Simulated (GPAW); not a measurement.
## Local fields in the dielectric function of RbBr (Fm-3m)

Aim: the dielectric function of RbBr (Fm-3m), with and without local fields.

Main program and level: GPAW 26.7.0; PBE and many-body steps on it, plane waves.

The database entry behind the starting cell differs from later determinations by our own check (about 0.5 % short), so it need not match the best structure at ambient conditions.

### 1. Set-up

Symmetry: Fm-3m, No. 225, cubic system. Conventional cell: a = 6.854 Å, b = 6.854 Å, c = 6.854 Å, α = 90.00°, β = 90.00°, γ = 90.00°. Rb has 6 Br at 3.43 Å nearest. Nearest to Br lie 6 Rb at 3.43 Å. Farther neighbours and most contacts between anions are not listed.

Coordinates:

```
Rb Br
1.0
     0.00000    3.42700    3.42700
     3.42700    0.00000    3.42700
     3.42700    3.42700    0.00000
Rb Br
1 1
Cartesian
  0.0000 0.0000 0.0000
  3.4270 3.4270 3.4270
```

The cell and positions come from the Crystallography Open Database and are kept as given unless a step says otherwise.

### 2. Empty states on the mesh, 8×8×8 mesh, 107 bands

This step: GPAW 26.7.0; DFT, PBE, plane waves, PAW.

The sums over transitions need many empty states on a uniform mesh; this step solves for them.

run.py reads:

```python
import json
import numpy as np
from gpaw.mpi import world
from gpaw import GPAW

calc = GPAW('gs.gpw').fixed_density(kpts={'size': (8, 8, 8), 'gamma': True},
    nbands=124,
    convergence={'bands': 107},
    txt='nscf.txt')
calc.write('full.gpw', mode='all')
res = {}
kpts = calc.get_ibz_k_points()
res['kpts'] = kpts
res['eigenvalues'] = [calc.get_eigenvalues(kpt=k) for k in range(len(kpts))]
res['n_electrons'] = calc.get_number_of_electrons()

if world.rank == 0:
    with open('result.json', 'w') as f:
        json.dump(res, f, default=lambda x: x.tolist())
```

Started as:

```
mpirun -n 4 gpaw python run.py
```

Numbers of over 12 decimals in the logs are rounded to 6 here.

The program printed:

```text
Diagonalizing LCAO Hamiltonian
Converting LCAO to pw mode
convergence criteria:
- Maximum integral of absolute [eigenst]ate change: 4e-08 eV^2 / valence electron
maximum number of iterations: 100

SCF iterations
|iter     |     time |      energy | eigst |  dens |
|iter:   1|  |             | +4.27 |       |
|iter:   2|  |             | +3.08 |       |
|iter:   3|  |             | +1.94 |       |
[...]
|iter:  12|  |             | -6.92 |       |
|iter:  13|  |             | -7.38 |       |
|iter:  14|  |             | -7.83c|       |
SCF steps: 14
  __  _  _
 | _ |_)|_||  |
 |__||  | ||/\| - 26.7.0

Input parameters:
  mode=PW(ecut=450.000000),
  convergence={'bands': 107},
  gpts=array([24, 24, 24]),
  kpts=MonkhorstPack(size=(8, 8, 8), gamma=True),
  maxiter=100,
  nbands=124,
  occupations=Occupations(name='fermi-dirac', width=0.001, fixmagmom=False),
  parallel={},
  xc=XC(name='PBE')
# Writing to full.gpw (mode='all')
  [... matrices ...]

timing:  # [seconds]
  Total: 0.230  # ━━━━━━━━━━━━━━━━━━━━━━━━━━━━━━━━━━━━━━━━━━━━━━━━━━━━━━━━━━━
```

Run time: 67 s. Hardware: 4 MPI ranks of Intel Xeon Platinum 8488C (Sapphire Rapids), shared host; peak memory 0.82 GiB; 4.5 min of CPU time.

Numbers from this step:

```yaml
gap: 4.368 eV
k_of_the_valence_top: 0, 0, 0
k_of_the_conduction_bottom: 0, 0, 0
least_direct_gap: 4.368 eV
k_points_computed: 29
lowest_point_of_the_top_converged_band_above_the_valence_top: 61.4677 eV
```

On this mesh the gap is 4.368 eV.

### 3. RPA response

The response function is computed on a frequency grid, with local fields up to the given cutoff.

This step: linear response, RPA, on PBE, plane waves, PAW.

run.py reads:

```python
import json
import numpy as np
from gpaw.mpi import world
from gpaw.response.df import DielectricFunction

df = DielectricFunction('full.gpw',
    ecut=50,
    nbands=107,
    eta=0.2,
    frequencies={'type': 'nonlinear', 'domega0': 0.05, 'omega2': 10.0},
    intraband=False,
    txt='df.txt')
res = {'optical': {}, 'eels': []}
for d in 'x':
    y0, y = df.get_dielectric_function(direction=d, xc='RPA', filename=None)
    res['optical'][d] = [y0.real, y0.imag, y.real, y.imag]
res['w'] = df.get_frequencies()
for q_c in [[0.125, 0, 0], [0.25, 0, 0], [0.5, 0, 0], [0.75, 0, 0], [1.25, 0, 0]]:
    res['eels'].append(df.get_eels_spectrum(q_c=q_c, xc='RPA', filename=None))

if world.rank == 0:
    with open('result.json', 'w') as f:
        json.dump(res, f, default=lambda x: x.tolist())
```

Started as:

```
mpirun -n 4 gpaw python run.py
```

The program printed:

```text
Using integrator: PointIntegrator
NonLinearFrequencyDescriptor(from 0.000 to 90.317 eV, 382 points)
Nonperiodic BCs:  [False False False]
Using integrator: PointIntegrator
NonLinearFrequencyDescriptor(from 0.000 to 90.317 eV, 382 points)
Nonperiodic BCs:  [False False False]

Calculating chi0 body with:
    Ground state adapter containing:
    Number of spins: 1
    Number of kpoints: 512
    Number of irreducible kpoints: 29
    Number of completely occupied states: 8
    Number of partially occupied states: 8
    Occupied states memory: 1.6875 M / cpu

    Linear response parametrization:
    q_c: [0.0, 0.0, 0.0]
    Number of frequency points: 382
    Planewave cutoff: 50.0
    Number of bands: 107
    Number of planewaves: 59
    Broadening (eta): 0.2
    comm.size: 4
    kncomm.size: 4
    blockcomm.size: 1

    Memory estimate of potentially large arrays:
        chi0_wGG: 20.290253 M / cpu
Integrating chi0 body.

Symmetries of q_c:
    Direct symmetries (Uq -> q): 48
    Indirect symmetries (TUq -> q): 0
In total 48 allowed symmetries.

  [... matrices ...]
29 groups of equivalent kpoints. 94.3359375% reduction.

Integral kind: spectral function

Calculating chi0 optical extensions with:
    Ground state adapter containing:
    Number of spins: 1
    Number of kpoints: 512
    Number of irreducible kpoints: 29
    Number of completely occupied states: 8
    Number of partially occupied states: 8
    Occupied states memory: 1.6875 M / cpu

    Linear response parametrization:
    Number of frequency points: 382
    Planewave cutoff: 50.0
    Number of bands: 107
    Number of planewaves: 59
    Broadening (eta): 0.2
Integrating chi0 head and wings.

Symmetries of q_c:
    Direct symmetries (Uq -> q): 48
    Indirect symmetries (TUq -> q): 0
In total 48 allowed symmetries.

  [... matrices ...]
29 groups of equivalent kpoints. 94.3359375% reduction.

Integral kind: spectral function wings

Calculating chi0 body with:
    Ground state adapter containing:
    Number of spins: 1
    Number of kpoints: 512
    Number of irreducible kpoints: 29
    Number of completely occupied states: 8
    Number of partially occupied states: 8
    Occupied states memory: 1.6875 M / cpu

    Linear response parametrization:
    q_c: [0.125, 0.0, 0.0]
    Number of frequency points: 382
    Planewave cutoff: 50.0
    Number of bands: 107
    Number of planewaves: 62
    Broadening (eta): 0.2
    comm.size: 4
    kncomm.size: 4
    blockcomm.size: 1

    Memory estimate of potentially large arrays:
        chi0_wGG: 22.406128 M / cpu
Integrating chi0 body.

Symmetries of q_c:
    Direct symmetries (Uq -> q): 6
    Indirect symmetries (TUq -> q): 0
In total 6 allowed symmetries.

  [... matrices ...]
120 groups of equivalent kpoints. 76.5625% reduction.

Integral kind: spectral function

[... 4 further calls ...]
```

Run time: 70 s. Hardware: 4 MPI ranks; peak memory 1.2 GiB.

Numbers from this step:

```
ε at zero frequency           : 2.355
the same without local fields : 2.815
```

The static value is 2.36.

The ε₂ has structure finer than the step of the table below, so its rows give means over 2 eV, whole bins alone (the curve runs from 0 to 39.8 eV). Peaks (eV: height): xx, no local fields 7.2: 3.54, 9.2: 3.98, 14.6: 2.13, 17.6: 2.18; xx, local fields 7.4: 2.43, 9.4: 2.51, 16.0: 1.43.

RPA, broadening 0.2 eV. Table of ε₂ by photon energy; means over each step:

| photon energy (eV) | xx, no local fields | xx, local fields |
| --- | --- | --- |
| 2 | 0.0255 | 0.0181 |
| 4 | 0.225 | 0.180 |
| 6 | 1.82 | 1.19 |
| 8 | 2.68 | 1.73 |
| 10 | 2.46 | 2.06 |
| 12 | 0.928 | 0.836 |
| 14 | 1.35 | 0.580 |
| 16 | 1.42 | 1.16 |
| 18 | 1.68 | 0.898 |
| 20 | 1.08 | 0.750 |
| 22 | 0.465 | 0.688 |
| 24 | 0.290 | 0.530 |
| 26 | 0.232 | 0.378 |
| 28 | 0.182 | 0.329 |
| 30 | 0.123 | 0.314 |
| 32 | 0.0785 | 0.232 |
| 34 | 0.0566 | 0.174 |
| 36 | 0.0517 | 0.144 |
| 38 | 0.0392 | 0.132 |

The loss function, xx has structure finer than the step of the table below, so its rows give means over 1 eV, whole bins alone (the curve runs from 0 to 39.8 eV). Peaks (eV: height): 11.0: 0.781, 16.6: 0.648, 18.8: 0.720, 22.0: 1.01, 24.4: 0.931, 28.4: 0.625, 30.6: 0.644.

Optical limit, local fields. The loss function, xx by energy loss; means over each step:

energy loss (eV), loss function, xx and a bar:
```
        1       0.00 
        2       0.00 
        3       0.01 
        4       0.01 
        5       0.05 ##
        6       0.10 ###
        7       0.18 ######
        8       0.28 #########
        9       0.22 #######
       10       0.38 #############
       11       0.69 #######################
       12       0.67 ######################
       13       0.51 #################
       14       0.24 ########
       15       0.29 ##########
       16       0.48 ################
       17       0.58 ###################
       18       0.60 ####################
       19       0.65 ######################
       20       0.64 #####################
       21       0.63 #####################
       22       0.91 ##############################
       23       0.74 ########################
       24       0.80 ##########################
       25       0.80 ##########################
       26       0.68 ######################
       27       0.60 ####################
       28       0.56 ##################
       29       0.53 ##################
       30       0.55 ##################
       31       0.55 ##################
       32       0.43 ##############
       33       0.41 ##############
       34       0.33 ###########
       35       0.28 #########
       36       0.26 #########
       37       0.22 #######
       38       0.24 ########
       39       0.19 ######
```

The -Im 1/eps(q) has structure finer than the step of the table below, so its rows give means over 2 eV, whole bins alone (the curve runs from 0 to 39.8 eV). Peaks (eV: height): q = 0.198 1/A 11.0: 0.741, 18.8: 0.718, 22.0: 1.01, 24.4: 0.926; q = 0.397 1/A 11.6: 0.711, 18.8: 0.698, 22.0: 0.955, 24.4: 0.905; q = 0.794 1/A 16.4: 0.658, 18.4: 0.685, 22.0: 0.838, 24.4: 0.790; q = 1.191 1/A 12.8: 0.309, 22.0: 0.716, 24.4: 0.675; q = 1.985 1/A 30.6: 0.380.

RPA, local fields; q along the first reciprocal vector. The -Im 1/eps(q) by energy loss; means over each step:

| energy loss (eV) | q = 0.198 1/A | q = 0.397 1/A | q = 0.794 1/A | q = 1.191 1/A | q = 1.985 1/A |
| --- | --- | --- | --- | --- | --- |
| 2 | 0.00288 | 0.00260 | 0.00189 | 0.00125 | 5.1e-4 |
| 4 | 0.0172 | 0.0117 | 0.00556 | 0.00343 | 0.00142 |
| 6 | 0.0962 | 0.0831 | 0.0454 | 0.0229 | 0.0116 |
| 8 | 0.244 | 0.228 | 0.170 | 0.102 | 0.0375 |
| 10 | 0.395 | 0.370 | 0.271 | 0.163 | 0.0618 |
| 12 | 0.661 | 0.609 | 0.445 | 0.267 | 0.0641 |
| 14 | 0.302 | 0.311 | 0.300 | 0.214 | 0.0760 |
| 16 | 0.490 | 0.509 | 0.525 | 0.402 | 0.112 |
| 18 | 0.614 | 0.618 | 0.598 | 0.464 | 0.148 |
| 20 | 0.635 | 0.631 | 0.588 | 0.489 | 0.213 |
| 22 | 0.807 | 0.784 | 0.719 | 0.623 | 0.259 |
| 24 | 0.787 | 0.768 | 0.686 | 0.597 | 0.272 |
| 26 | 0.674 | 0.650 | 0.599 | 0.549 | 0.304 |
| 28 | 0.555 | 0.551 | 0.537 | 0.523 | 0.320 |
| 30 | 0.546 | 0.547 | 0.538 | 0.526 | 0.344 |
| 32 | 0.444 | 0.446 | 0.444 | 0.455 | 0.339 |
| 34 | 0.326 | 0.331 | 0.344 | 0.383 | 0.351 |
| 36 | 0.248 | 0.251 | 0.270 | 0.310 | 0.326 |
| 38 | 0.217 | 0.218 | 0.230 | 0.268 | 0.314 |

### 4. ALDA response

This step: linear response, ALDA, on PBE, plane waves, PAW.

Changes to run.py since step 3:

```diff
@@ -14,7 +14,7 @@
 for d in 'x':
-    y0, y = df.get_dielectric_function(direction=d, xc='RPA', filename=None)
+    y0, y = df.get_dielectric_function(direction=d, xc='ALDA', filename=None)
     res['optical'][d] = [y0.real, y0.imag, y.real, y.imag]
 res['w'] = df.get_frequencies()
-for q_c in [[0.125, 0, 0], [0.25, 0, 0], [0.5, 0, 0], [0.75, 0, 0], [1.25, 0, 0]]:
-    res['eels'].append(df.get_eels_spectrum(q_c=q_c, xc='RPA', filename=None))
+for q_c in [[0.5, 0, 0]]:
+    res['eels'].append(df.get_eels_spectrum(q_c=q_c, xc='ALDA', filename=None))
```

Started as:

```
mpirun -n 4 gpaw python run.py
```

The program printed:

```text
Using integrator: PointIntegrator
NonLinearFrequencyDescriptor(from 0.000 to 90.317 eV, 382 points)
Nonperiodic BCs:  [False False False]
Using integrator: PointIntegrator
NonLinearFrequencyDescriptor(from 0.000 to 90.317 eV, 382 points)
Nonperiodic BCs:  [False False False]

Calculating chi0 body with:
    Ground state adapter containing:
    Number of spins: 1
    Number of kpoints: 512
    Number of irreducible kpoints: 29
    Number of completely occupied states: 8
    Number of partially occupied states: 8
    Occupied states memory: 1.6875 M / cpu

    Linear response parametrization:
    q_c: [0.0, 0.0, 0.0]
    Number of frequency points: 382
    Planewave cutoff: 50.0
    Number of bands: 107
    Number of planewaves: 59
    Broadening (eta): 0.2
    comm.size: 4
    kncomm.size: 4
    blockcomm.size: 1

    Memory estimate of potentially large arrays:
        chi0_wGG: 20.290253 M / cpu
Integrating chi0 body.

Symmetries of q_c:
    Direct symmetries (Uq -> q): 48
    Indirect symmetries (TUq -> q): 0
In total 48 allowed symmetries.

  [... matrices ...]
29 groups of equivalent kpoints. 94.3359375% reduction.

Integral kind: spectral function

Calculating chi0 optical extensions with:
    Ground state adapter containing:
    Number of spins: 1
    Number of kpoints: 512
    Number of irreducible kpoints: 29
    Number of completely occupied states: 8
    Number of partially occupied states: 8
    Occupied states memory: 1.6875 M / cpu

    Linear response parametrization:
    Number of frequency points: 382
    Planewave cutoff: 50.0
    Number of bands: 107
    Number of planewaves: 59
    Broadening (eta): 0.2
Integrating chi0 head and wings.

Symmetries of q_c:
    Direct symmetries (Uq -> q): 48
    Indirect symmetries (TUq -> q): 0
[...]
(0,0)   1.00000000  0.99999733  yes
      (1,-1)  0.00000000  0.00000000  yes
      (1,0)   0.00000000  0.00000000  yes
[...]
In total: 1.000000 of the surface norm square is covered on average
      In total: 1.000000 of the surface norm square could be covered on average

    RSHE of atom 1
      (l,m)   max weight  avg weight  included
[...]
In total: 1.000000 of the surface norm square is covered on average
      In total: 1.000000 of the surface norm square could be covered on average

  [... matrices ...]

Calculating chi0 body with:
    Ground state adapter containing:
    Number of spins: 1
    Number of kpoints: 512
    Number of irreducible kpoints: 29
    Number of completely occupied states: 8
    Number of partially occupied states: 8
    Occupied states memory: 1.6875 M / cpu

    Linear response parametrization:
    q_c: [0.5, 0.0, 0.0]
    Number of frequency points: 382
    Planewave cutoff: 50.0
    Number of bands: 107
    Number of planewaves: 70
    Broadening (eta): 0.2
    comm.size: 4
    kncomm.size: 4
    blockcomm.size: 1

    Memory estimate of potentially large arrays:
        chi0_wGG: 28.561401 M / cpu
Integrating chi0 body.

Symmetries of q_c:
    Direct symmetries (Uq -> q): 12
    Indirect symmetries (TUq -> q): 0
In total 12 allowed symmetries.

  [... matrices ...]
65 groups of equivalent kpoints. 87.3046875% reduction.

Integral kind: spectral function

Calculating ALDA kernel
Calculating f(G)
    Calculating PAW corrections

    RSHE of atom 0
      (l,m)   max weight  avg weight  included
[...]
[... further lines of this kind ...]
      In total: 1.000000 of the surface norm square is covered on average
      In total: 1.000000 of the surface norm square could be covered on average

    RSHE of atom 1
      (l,m)   max weight  avg weight  included
[...]
(4,-2)  0.00000000  0.00000000  yes
      (4,-1)  0.00000000  0.00000000  yes
      In total: 1.000000 of the surface norm square is covered on average
      In total: 1.000000 of the surface norm square could be covered on average
```

Wall time 25 s (4 MPI ranks); peak memory 1.3 GiB; 1.7 min of CPU time.

This step gave:

```
ε at zero frequency           : 2.527
the same without local fields : 2.815
```

The static value is 2.53.

### 5. RPA response, local-field cutoff (8×8×8 mesh, 107 bands, screening to 5 eV, broadening 0.2 eV)

This step: linear response, RPA, on PBE, plane waves, PAW.

Changes to run.py since step 4:

```diff
@@ -6,3 +6,3 @@
 df = DielectricFunction('full.gpw',
-    ecut=50,
+    ecut=5,
     nbands=107,
@@ -14,3 +14,3 @@
 for d in 'x':
-    y0, y = df.get_dielectric_function(direction=d, xc='ALDA', filename=None)
+    y0, y = df.get_dielectric_function(direction=d, xc='RPA', filename=None)
     res['optical'][d] = [y0.real, y0.imag, y.real, y.imag]
@@ -18,3 +18,3 @@
 for q_c in [[0.5, 0, 0]]:
-    res['eels'].append(df.get_eels_spectrum(q_c=q_c, xc='ALDA', filename=None))
+    res['eels'].append(df.get_eels_spectrum(q_c=q_c, xc='RPA', filename=None))
```

Started as:

```
mpirun -n 4 gpaw python run.py
```

The program printed:

```text
Using integrator: PointIntegrator
NonLinearFrequencyDescriptor(from 0.000 to 90.317 eV, 382 points)
Nonperiodic BCs:  [False False False]
Using integrator: PointIntegrator
NonLinearFrequencyDescriptor(from 0.000 to 90.317 eV, 382 points)
Nonperiodic BCs:  [False False False]

Calculating chi0 body with:
    Ground state adapter containing:
    Number of spins: 1
    Number of kpoints: 512
    Number of irreducible kpoints: 29
    Number of completely occupied states: 8
    Number of partially occupied states: 8
    Occupied states memory: 1.6875 M / cpu

    Linear response parametrization:
    q_c: [0.0, 0.0, 0.0]
    Number of frequency points: 382
    Planewave cutoff: 5.0
    Number of bands: 107
    Number of planewaves: 1
    Broadening (eta): 0.2
    comm.size: 4
    kncomm.size: 4
    blockcomm.size: 1

    Memory estimate of potentially large arrays:
        chi0_wGG: 0.00582886 M / cpu
Integrating chi0 body.

Symmetries of q_c:
    Direct symmetries (Uq -> q): 48
    Indirect symmetries (TUq -> q): 0
In total 48 allowed symmetries.

  [... matrices ...]
29 groups of equivalent kpoints. 94.3359375% reduction.

Integral kind: spectral function

Calculating chi0 optical extensions with:
    Ground state adapter containing:
    Number of spins: 1
    Number of kpoints: 512
    Number of irreducible kpoints: 29
    Number of completely occupied states: 8
    Number of partially occupied states: 8
    Occupied states memory: 1.6875 M / cpu

    Linear response parametrization:
    Number of frequency points: 382
    Planewave cutoff: 5.0
    Number of bands: 107
    Number of planewaves: 1
    Broadening (eta): 0.2
Integrating chi0 head and wings.

Symmetries of q_c:
    Direct symmetries (Uq -> q): 48
    Indirect symmetries (TUq -> q): 0
In total 48 allowed symmetries.

  [... matrices ...]
29 groups of equivalent kpoints. 94.3359375% reduction.

Integral kind: spectral function wings

Calculating chi0 body with:
    Ground state adapter containing:
    Number of spins: 1
    Number of kpoints: 512
    Number of irreducible kpoints: 29
    Number of completely occupied states: 8
    Number of partially occupied states: 8
    Occupied states memory: 1.6875 M / cpu

    Linear response parametrization:
    q_c: [0.5, 0.0, 0.0]
    Number of frequency points: 382
    Planewave cutoff: 5.0
    Number of bands: 107
    Number of planewaves: 2
    Broadening (eta): 0.2
    comm.size: 4
    kncomm.size: 4
    blockcomm.size: 1

    Memory estimate of potentially large arrays:
        chi0_wGG: 0.023315 M / cpu
Integrating chi0 body.

Symmetries of q_c:
    Direct symmetries (Uq -> q): 12
    Indirect symmetries (TUq -> q): 0
In total 12 allowed symmetries.

  [... matrices ...]
65 groups of equivalent kpoints. 87.3046875% reduction.

Integral kind: spectral function
```

Run time: 21 s. Hardware: 4 MPI ranks; peak memory 1 GiB; 83 s of CPU time.

This step gave:

```
ε at zero frequency           : 2.815
the same without local fields : 2.815
```

The static value is 2.82.

[end of part 1 of 2]

[Paths, hosts, dates, memory and timing lines, banners, echoed tables and standing remarks are left out of the program output.]

[Logs are printed without paths, hosts, clocks, repeated set-up lines and the standing remarks that a program may print on its own settings, such as how far it seeks lower states.]

[Runs of the session that timed out or met a known fault of the program may be left out.]

[Hosts, paths, dates, database ids (printed as entryN), source tags and the programs' standing remarks are cut or masked in the printed files.]
